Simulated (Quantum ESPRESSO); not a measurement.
# Monolayer T-ZrS2, strain +3 %: surface electronic structure, part 2 of 3

Wanted: the bands by layer, the work function or ionisation potential, and valence spectra of monolayer T-ZrS2, strain +3 %.

Quantum ESPRESSO 7.5; DFT, PBEsol, plane waves, ultrasoft GBRV pseudopotentials, scalar-relativistic.

So far, gap on the k-mesh (eV): step 2 (relaxing the atoms) 1.38.

### 3. Self-consistent run

The self-consistent run comes first.

Contents of scf.in:

```
&control
  calculation = 'scf'
  prefix = 'pes'
  outdir = './tmp'
  pseudo_dir = './pp'
  tprnfor = .true.
/
&system
  ibrav = 0
  nat = 3
  ntyp = 2
  ecutwfc = 40.0
  ecutrho = 200.0
  occupations = 'smearing'
  nbnd = 20
  smearing = 'fd'
  degauss = 0.00147
/
&electrons
  conv_thr = 1.8e-08
  mixing_beta = 0.3
  electron_maxstep = 120
  mixing_mode = 'local-TF'
/
ATOMIC_SPECIES
S 32.0600 s_pbesol_v1.4.uspp.F.UPF
Zr 91.2240 zr_pbesol_v1.uspp.F.UPF
CELL_PARAMETERS angstrom
 3.738898920 0.000000000 0.000000000
 -1.869449460 3.237979940 0.000000000
 0.000000000 0.000000000 17.915640830
ATOMIC_POSITIONS crystal
S 0.333333330 0.666666670 0.577645410
Zr 0.000000000 0.000000000 0.500000000
S 0.666666670 0.333333330 0.422354590
K_POINTS automatic
12 12 1 0 0 0
```

Started as:

```console
OMP_NUM_THREADS=1 mpirun -n 4 pw.x -nk 4 -in scf.in > scf.out
```

The log of the run:

```text
[banner, memory and clock lines left out]
Program PWSCF v.7.5 starts

          URL

     Message from routine setup:
     using ibrav=0 with symmetry is DISCOURAGED, use correct ibrav instead

     G-vector sticks info

     bravais-lattice index     =            0
     lattice parameter (alat)  =       7.0655  a.u.
     unit-cell volume          =    1463.6823 (a.u.)^3
     number of atoms/cell      =            3
     number of atomic types    =            2
     number of electrons       =        24.00
     number of Kohn-Sham states=           20
     kinetic-energy cutoff     =      40.0000  Ry
     charge density cutoff     =     200.0000  Ry
     scf convergence threshold =      1.8E-08
     mixing beta               =       0.3000
     number of iterations used =            8  local-TF  mixing
     Exchange-correlation= SLA  PW   PSX  PSC
                           (   1   4  10   8   0   0   0)

     celldm(1)=   7.065495  celldm(2)=   0.000000  celldm(3)=   0.000000
     celldm(4)=   0.000000  celldm(5)=   0.000000  celldm(6)=   0.000000

     crystal axes: (cart. coord. in units of alat)
               a(1) = (   1.000000   0.000000   0.000000 )
               a(2) = (  -0.500000   0.866025   0.000000 )
               a(3) = (   0.000000   0.000000   4.791689 )

     reciprocal axes: (cart. coord. in units 2 pi/alat)
               b(1) = (  1.000000  0.577351 -0.000000 )
               b(2) = (  0.000000  1.154701  0.000000 )
               b(3) = (  0.000000 -0.000000  0.208695 )

     PseudoPot. # 1 for S  read from file:
     ./pp/s_pbesol_v1.4.uspp.F.UPF
     Pseudo is Ultrasoft + core correction, Zval =  6.0
     Generated by new atomic code, or converted to UPF format
     Using radial grid of  907 points,  6 beta functions with:
                l(1) =   0
                l(2) =   0
                l(3) =   1
                l(4) =   1
                l(5) =   2
                l(6) =   2
     Q(r) pseudized with  8 coefficients,  rinner =    1.300   1.300   1.300
                                                       1.300   1.300

     PseudoPot. # 2 for Zr read from file:
     ./pp/zr_pbesol_v1.uspp.F.UPF
     Pseudo is Ultrasoft + core correction, Zval = 12.0
     Generated by new atomic code, or converted to UPF format
     Using radial grid of  887 points,  6 beta functions with:
                l(1) =   0
                l(2) =   0
                l(3) =   1
                l(4) =   1
                l(5) =   2
                l(6) =   2
     Q(r) pseudized with  6 coefficients,  rinner =    1.200   1.200   1.200
                                                       1.200   1.200

     atomic species   valence    mass     pseudopotential
     S                 6.00    32.06000     S ( 1.00)
     Zr               12.00    91.22400     Zr( 1.00)

     12 Sym. Ops., with inversion, found

   Cartesian axes

     site n.     atom                  positions (alat units)
         1        S      tau(   1) = (  -0.0000000   0.5773500   2.7678972  )
         2        Zr     tau(   2) = (   0.0000000   0.0000000   2.3958445  )
         3        S      tau(   3) = (   0.5000000   0.2886750   2.0237918  )

     number of k points=    19  Fermi-Dirac smearing, width (Ry)=  0.0015
                       cart. coord. in units 2pi/alat
        k(    1) = (   0.0000000   0.0000000   0.0000000), wk =   0.0138889
        k(    2) = (   0.0000000   0.0962251   0.0000000), wk =   0.0833333
        k(    3) = (   0.0000000   0.1924502   0.0000000), wk =   0.0833333
        k(    4) = (   0.0000000   0.2886753   0.0000000), wk =   0.0833333
        k(    5) = (   0.0000000   0.3849004   0.0000000), wk =   0.0833333
        k(    6) = (   0.0000000   0.4811254   0.0000000), wk =   0.0833333
        k(    7) = (   0.0000000  -0.5773505   0.0000000), wk =   0.0416667
        k(    8) = (   0.0833333   0.1443376   0.0000000), wk =   0.0833333
        k(    9) = (   0.0833333   0.2405627   0.0000000), wk =   0.1666667
        k(   10) = (   0.0833333   0.3367878   0.0000000), wk =   0.1666667
        k(   11) = (   0.0833333   0.4330129   0.0000000), wk =   0.1666667
        k(   12) = (   0.0833333   0.5292380   0.0000000), wk =   0.1666667
        k(   13) = (   0.1666667   0.2886753   0.0000000), wk =   0.0833333
        k(   14) = (   0.1666667   0.3849004   0.0000000), wk =   0.1666667
        k(   15) = (   0.1666667   0.4811254   0.0000000), wk =   0.1666667
        k(   16) = (   0.1666667   0.5773505   0.0000000), wk =   0.0833333
        k(   17) = (   0.2500000   0.4330129   0.0000000), wk =   0.0833333
        k(   18) = (   0.2500000   0.5292380   0.0000000), wk =   0.1666667
        k(   19) = (   0.3333333   0.5773505   0.0000000), wk =   0.0277778

     Dense  grid:    69825 G-vectors     FFT dimensions: (  32,  32, 160)

     Smooth grid:    50099 G-vectors     FFT dimensions: (  30,  30, 144)

     Initial potential from superposition of free atoms

     starting charge      23.9980, renormalised to      24.0000

     negative rho (up, down):  6.141E-02 0.000E+00
     Starting wfcs are   21 randomized atomic wfcs

     per-process dynamical memory:    58.0 Mb

     Self-consistent Calculation

     iteration #  1     ecut=    40.00 Ry     beta= 0.30
     Davidson diagonalization with overlap
     ethr =  1.00E-02,  avg # of iterations =  5.7

     Threshold (ethr) on eigenvalues was too large:
     Diagonalizing with lowered threshold

     Davidson diagonalization with overlap
     ethr =  8.13E-04,  avg # of iterations =  1.5

     negative rho (up, down):  6.113E-02 0.000E+00

     total energy              =    -147.52268922 Ry
     estimated scf accuracy    <       0.19929509 Ry

     iteration #  2     ecut=    40.00 Ry     beta= 0.30
     Davidson diagonalization with overlap
     ethr =  8.30E-04,  avg # of iterations =  1.1

     negative rho (up, down):  6.164E-02 0.000E+00

     total energy              =    -147.47644663 Ry
     estimated scf accuracy    <       0.10982273 Ry

     iteration #  3     ecut=    40.00 Ry     beta= 0.30
     Davidson diagonalization with overlap
     ethr =  4.58E-04,  avg # of iterations =  4.9

     negative rho (up, down):  6.287E-02 0.000E+00

     total energy              =    -147.49392334 Ry
     estimated scf accuracy    <       0.01066330 Ry

     iteration #  4     ecut=    40.00 Ry     beta= 0.30
     Davidson diagonalization with overlap
     ethr =  4.44E-05,  avg # of iterations =  7.4

     negative rho (up, down):  6.414E-02 0.000E+00

     total energy              =    -147.49269084 Ry
[...]
Davidson diagonalization with overlap
     ethr =  4.67E-06,  avg # of iterations =  6.1

     negative rho (up, down):  6.355E-02 0.000E+00

     total energy              =    -147.49334628 Ry
     estimated scf accuracy    <       0.00086265 Ry

     iteration #  7     ecut=    40.00 Ry     beta= 0.30
     Davidson diagonalization with overlap
     ethr =  3.59E-06,  avg # of iterations =  7.4

     negative rho (up, down):  6.366E-02 0.000E+00

     total energy              =    -147.49352088 Ry
     estimated scf accuracy    <       0.00044126 Ry

     iteration #  8     ecut=    40.00 Ry     beta= 0.30
     Davidson diagonalization with overlap
     ethr =  1.84E-06,  avg # of iterations =  1.7

     negative rho (up, down):  6.545E-02 0.000E+00

     total energy              =    -147.49333761 Ry
     estimated scf accuracy    <       0.00068979 Ry

     iteration #  9     ecut=    40.00 Ry     beta= 0.30
     Davidson diagonalization with overlap
     ethr =  1.84E-06,  avg # of iterations =  5.7

     negative rho (up, down):  6.448E-02 0.000E+00

     total energy              =    -147.49348975 Ry
     estimated scf accuracy    <       0.00007534 Ry

     iteration # 10     ecut=    40.00 Ry     beta= 0.30
     Davidson diagonalization with overlap
     ethr =  3.14E-07,  avg # of iterations =  5.9

     negative rho (up, down):  6.406E-02 0.000E+00

     total energy              =    -147.49347945 Ry
     estimated scf accuracy    <       0.00012512 Ry

     iteration # 11     ecut=    40.00 Ry     beta= 0.30
     Davidson diagonalization with overlap
     ethr =  3.14E-07,  avg # of iterations =  7.8

     negative rho (up, down):  6.381E-02 0.000E+00

     total energy              =    -147.49349451 Ry
     estimated scf accuracy    <       0.00000156 Ry

     iteration # 12     ecut=    40.00 Ry     beta= 0.30
     Davidson diagonalization with overlap
     ethr =  6.50E-09,  avg # of iterations =  4.5

     negative rho (up, down):  6.380E-02 0.000E+00

     total energy              =    -147.49349661 Ry
     estimated scf accuracy    <       0.00000066 Ry

     iteration # 13     ecut=    40.00 Ry     beta= 0.30
     Davidson diagonalization with overlap
     ethr =  2.76E-09,  avg # of iterations =  5.8

     negative rho (up, down):  6.379E-02 0.000E+00

     total energy              =    -147.49349677 Ry
     estimated scf accuracy    <       0.00000017 Ry

     iteration # 14     ecut=    40.00 Ry     beta= 0.30
     Davidson diagonalization with overlap
     ethr =  7.03E-10,  avg # of iterations =  1.3

     negative rho (up, down):  6.381E-02 0.000E+00

     total energy              =    -147.49349675 Ry
     estimated scf accuracy    <       0.00000010 Ry

     iteration # 15     ecut=    40.00 Ry     beta= 0.30
     Davidson diagonalization with overlap
     ethr =  4.19E-10,  avg # of iterations =  2.0

     negative rho (up, down):  6.381E-02 0.000E+00

     End of self-consistent calculation

          k = 0.0000 0.0000 0.0000 (  6219 PWs)   bands (ev):

   -51.0967 -29.1860 -29.0442 -29.0442 -14.6215 -13.3713  -5.8679  -5.0837
    -5.0837  -2.9621  -2.3491  -2.3491  -0.6930  -0.6930   0.4666   3.1062
     3.1062   3.2436   3.7058   3.9975

          k = 0.0000 0.0962 0.0000 (  6205 PWs)   bands (ev):

   -51.0957 -29.1827 -29.0597 -29.0475 -14.5527 -13.3876  -5.7876  -5.1906
    -5.0372  -2.8455  -2.7660  -2.5490  -0.6022  -0.4478   0.5616   2.6655
     3.0401   3.4385   4.0016   4.3408

          k = 0.0000 0.1925 0.0000 (  6238 PWs)   bands (ev):

   -51.0929 -29.1740 -29.1018 -29.0565 -14.3613 -13.4305  -5.5813  -5.3705
    -4.9174  -3.6744  -2.9142  -2.5713  -0.5998   0.0316   0.7788   2.2272
     2.9314   3.9049   4.3907   4.7263

          k = 0.0000 0.2887 0.0000 (  6258 PWs)   bands (ev):

   -51.0891 -29.1655 -29.1551 -29.0688 -14.0959 -13.4784  -5.6033  -5.2414
    -4.7833  -4.4455  -3.2070  -2.5802  -0.7136   0.4581   0.9774   2.2541
     2.9330   4.4213   4.8101   5.2158

          k = 0.0000 0.3849 0.0000 (  6248 PWs)   bands (ev):

   -51.0853 -29.2156 -29.1489 -29.0810 -13.8610 -13.4737  -5.8953  -5.2007
    -4.7089  -4.5218  -3.3391  -2.8937  -0.8366   0.7211   1.0770   2.8044
     3.0886   4.4407   5.3122   5.6191

          k = 0.0000 0.4811 0.0000 (  6270 PWs)   bands (ev):

   -51.0826 -29.2560 -29.1401 -29.0899 -13.7806 -13.3598  -6.3051  -5.0774
    -4.7050  -4.3251  -3.3439  -3.2268  -0.9272   0.8476   1.0784   3.2824
     3.5684   4.1974   5.1271   6.1032

          k = 0.0000-0.5774 0.0000 (  6276 PWs)   bands (ev):

   -51.0816 -29.2707 -29.1368 -29.0932 -13.7751 -13.2890  -6.4754  -4.9423
    -4.7142  -4.3356  -3.3282  -3.3155  -0.9649   0.8858   1.0554   3.3669
     4.0060   4.0946   4.9367   6.2296

          k = 0.0833 0.1443 0.0000 (  6215 PWs)   bands (ev):

   -51.0938 -29.1767 -29.0878 -29.0544 -14.4223 -13.4174  -5.6363  -5.3314
    -4.9628  -3.3622  -2.9225  -2.6090  -0.3431  -0.3294   0.7339   2.3703
     2.8278   3.7979   4.2764   4.6430

          k = 0.0833 0.2406 0.0000 (  6235 PWs)   bands (ev):

[...]
2.6620   4.3009   4.7046   5.1483

          k = 0.0833 0.3368 0.0000 (  6251 PWs)   bands (ev):

[...]
2.8595   4.7864   5.1160   5.6291

          k = 0.0833 0.4330 0.0000 (  6245 PWs)   bands (ev):

[...]
3.3836   4.6540   5.5253   5.7430

          k = 0.0833 0.5292 0.0000 (  6268 PWs)   bands (ev):

[...]
3.8647   4.4762   5.1375   6.4122

          k = 0.1667 0.2887 0.0000 (  6235 PWs)   bands (ev):

[...]
2.6940   4.8177   5.1526   5.7100

          k = 0.1667 0.3849 0.0000 (  6252 PWs)   bands (ev):

[...]
3.2582   5.2921   5.5388   6.1385

          k = 0.1667 0.4811 0.0000 (  6259 PWs)   bands (ev):

[...]
3.6556   5.1615   5.7355   6.1800

          k = 0.1667 0.5774 0.0000 (  6277 PWs)   bands (ev):

   -51.0807 -29.2506 -29.1344 -29.1297 -13.6623 -13.3487  -6.1748  -5.3045
    -4.4361  -4.3263  -3.9776  -3.3981  -0.4115   0.8726   0.8798   2.8149
     3.7095   5.1119   5.5852   6.9170

          k = 0.2500 0.4330 0.0000 (  6245 PWs)   bands (ev):

   -51.0816 -29.2265 -29.1429 -29.1328 -13.5462 -13.5343  -5.7712  -5.4585
    -4.7315  -4.1994  -4.1788  -3.2239  -0.0851   0.5555   0.9408   2.4845
     3.5644   5.6729   5.9127   6.4031

          k = 0.2500 0.5292 0.0000 (  6275 PWs)   bands (ev):

   -51.0802 -29.2281 -29.1618 -29.1329 -13.5559 -13.4246  -5.8289  -5.4380
    -4.9094  -4.1349  -4.0202  -3.5134  -0.1574   0.7579   0.9121   2.6887
     3.4238   5.8427   6.2412   6.4928

          k = 0.3333 0.5774 0.0000 (  6315 PWs)   bands (ev):

   -51.0797 -29.1995 -29.1995 -29.1315 -13.4727 -13.4727  -5.4802  -5.4802
    -5.3744  -3.9560  -3.9560  -3.7318  -0.1364   0.8661   0.8661   2.9751
     2.9751   6.4714   6.7111   6.7112

     the Fermi energy is    -1.5538 ev

!    total energy              =    -147.49349677 Ry
     estimated scf accuracy    <          4.4E-10 Ry
     smearing contrib. (-TS)   =      -0.00000000 Ry
     internal energy E=F+TS    =    -147.49349677 Ry

     The total energy is F=E-TS. E is the sum of the following terms:
     one-electron contribution =    -602.95891527 Ry
     hartree contribution      =     301.57558057 Ry
     xc contribution           =     -34.33188818 Ry
     ewald contribution        =     188.22172611 Ry

     convergence has been achieved in  15 iterations

     negative rho (up, down):  6.381E-02 0.000E+00

     Forces acting on atoms (cartesian axes, Ry/au):

     atom    1 type  1   force =     0.00000000    0.00000000    0.00170172
     atom    2 type  2   force =     0.00000000   -0.00000000    0.00000000
     atom    3 type  1   force =     0.00000000   -0.00000000   -0.00170172

     Total force =     0.002407     Total SCF correction =     0.000048

     XML data file, charge density, pseudopotentials, collected wavefunctions

                                        0.00s GPU  (     484 calls)
```

It took 20 s on 4 MPI ranks of AMD EPYC 9R14 (Zen 4), shared host.

This step gave:

* free energy: -2006.7513 eV
* Fermi energy: -1.554 eV
* gap on the k-mesh: 1.384 eV

### 4. Planar potential and vacuum level

pp.x writes the bare plus Hartree potential and average.x takes its planar mean, whose flat part in the vacuum is the vacuum level.

Contents of pp.in:

```
&inputpp
  prefix = 'pes'
  outdir = './tmp'
  filplot = 'v.dat'
  plot_num = 11
/
```

Contents of average.in:

```
1
v.dat
1.0
400
3
3.779
```

Started as:

```console
OMP_NUM_THREADS=1 pp.x -in pp.in > pp.out
OMP_NUM_THREADS=1 average.x < average.in > average.out
```

The log of the run:

```text
[banner, memory and clock lines left out]
Program POST-PROC v.7.5 starts

          URL

     ./tmp/pes.save/

     IMPORTANT: XC functional enforced from input :
     Exchange-correlation= PBESOL
                           (   1   4  10   8   0   0   0)
     Any further DFT definition will be discarded
     Please, verify this is what you really want

     G-vector sticks info

     negative rho (up, down):  6.381E-02 0.000E+00

     Calling punch_plot, plot_num =  11
     Writing data to file  v.dat
     Message from routine chdens:
     namelist plot not found or invalid, exiting
```

Wall time 3.8 s (1 MPI rank).

Numbers from this step:

```
ionisation potential, upper face                                    : 6.563 eV
upper vacuum level less the lowest empty level (Kohn–Sham affinity) : 5.179 eV
ionisation potential, lower face                                    : 6.563 eV
```

From the valence-band maximum. The planar mean, electrostatic potential by z:

z (Å), planar mean, electrostatic potential (eV) and a bar from the least value:
```
      0.0        6.6 ##############################
      0.5        6.6 ##############################
      1.0        6.6 ##############################
      1.5        6.6 ##############################
      2.0        6.6 ##############################
      2.5        6.6 ##############################
      3.0        6.6 ##############################
      3.5        6.6 ##############################
      4.0        6.6 ##############################
      4.5        6.6 ##############################
      5.0        6.6 ##############################
      5.5        6.5 ##############################
      6.0        6.3 ##############################
      6.5        5.2 ############################
      7.0        0.3 #######################
      7.5       -8.1 #############
      8.0       -6.6 ##############
      8.5      -10.9 #########
      9.0      -18.7 
      9.5       -9.0 ###########
     10.0       -7.3 ##############
     10.5       -7.2 ##############
     11.0        1.7 ########################
     11.5        5.5 #############################
     12.0        6.4 ##############################
     12.5        6.5 ##############################
     13.0        6.6 ##############################
     13.5        6.6 ##############################
     14.0        6.6 ##############################
     14.5        6.6 ##############################
     15.0        6.6 ##############################
     15.5        6.6 ##############################
     16.0        6.6 ##############################
     16.5        6.6 ##############################
     17.0        6.6 ##############################
     17.5        6.6 ##############################
```

(Continued in part 3 of 3.)

[Logs are printed without paths, hosts, clocks, repeated set-up lines and the standing remarks that a program may print on its own settings, such as how far it seeks lower states.]

[Hosts, paths, dates, database ids (printed as entryN), source tags and the programs' standing remarks are cut or masked in the printed files.]

[Maps of the electrostatic potential energy from the unnamed code leave out the sawtooth potential of an applied field or a dipole correction, so their vacuum need not be flat; work functions include it.]
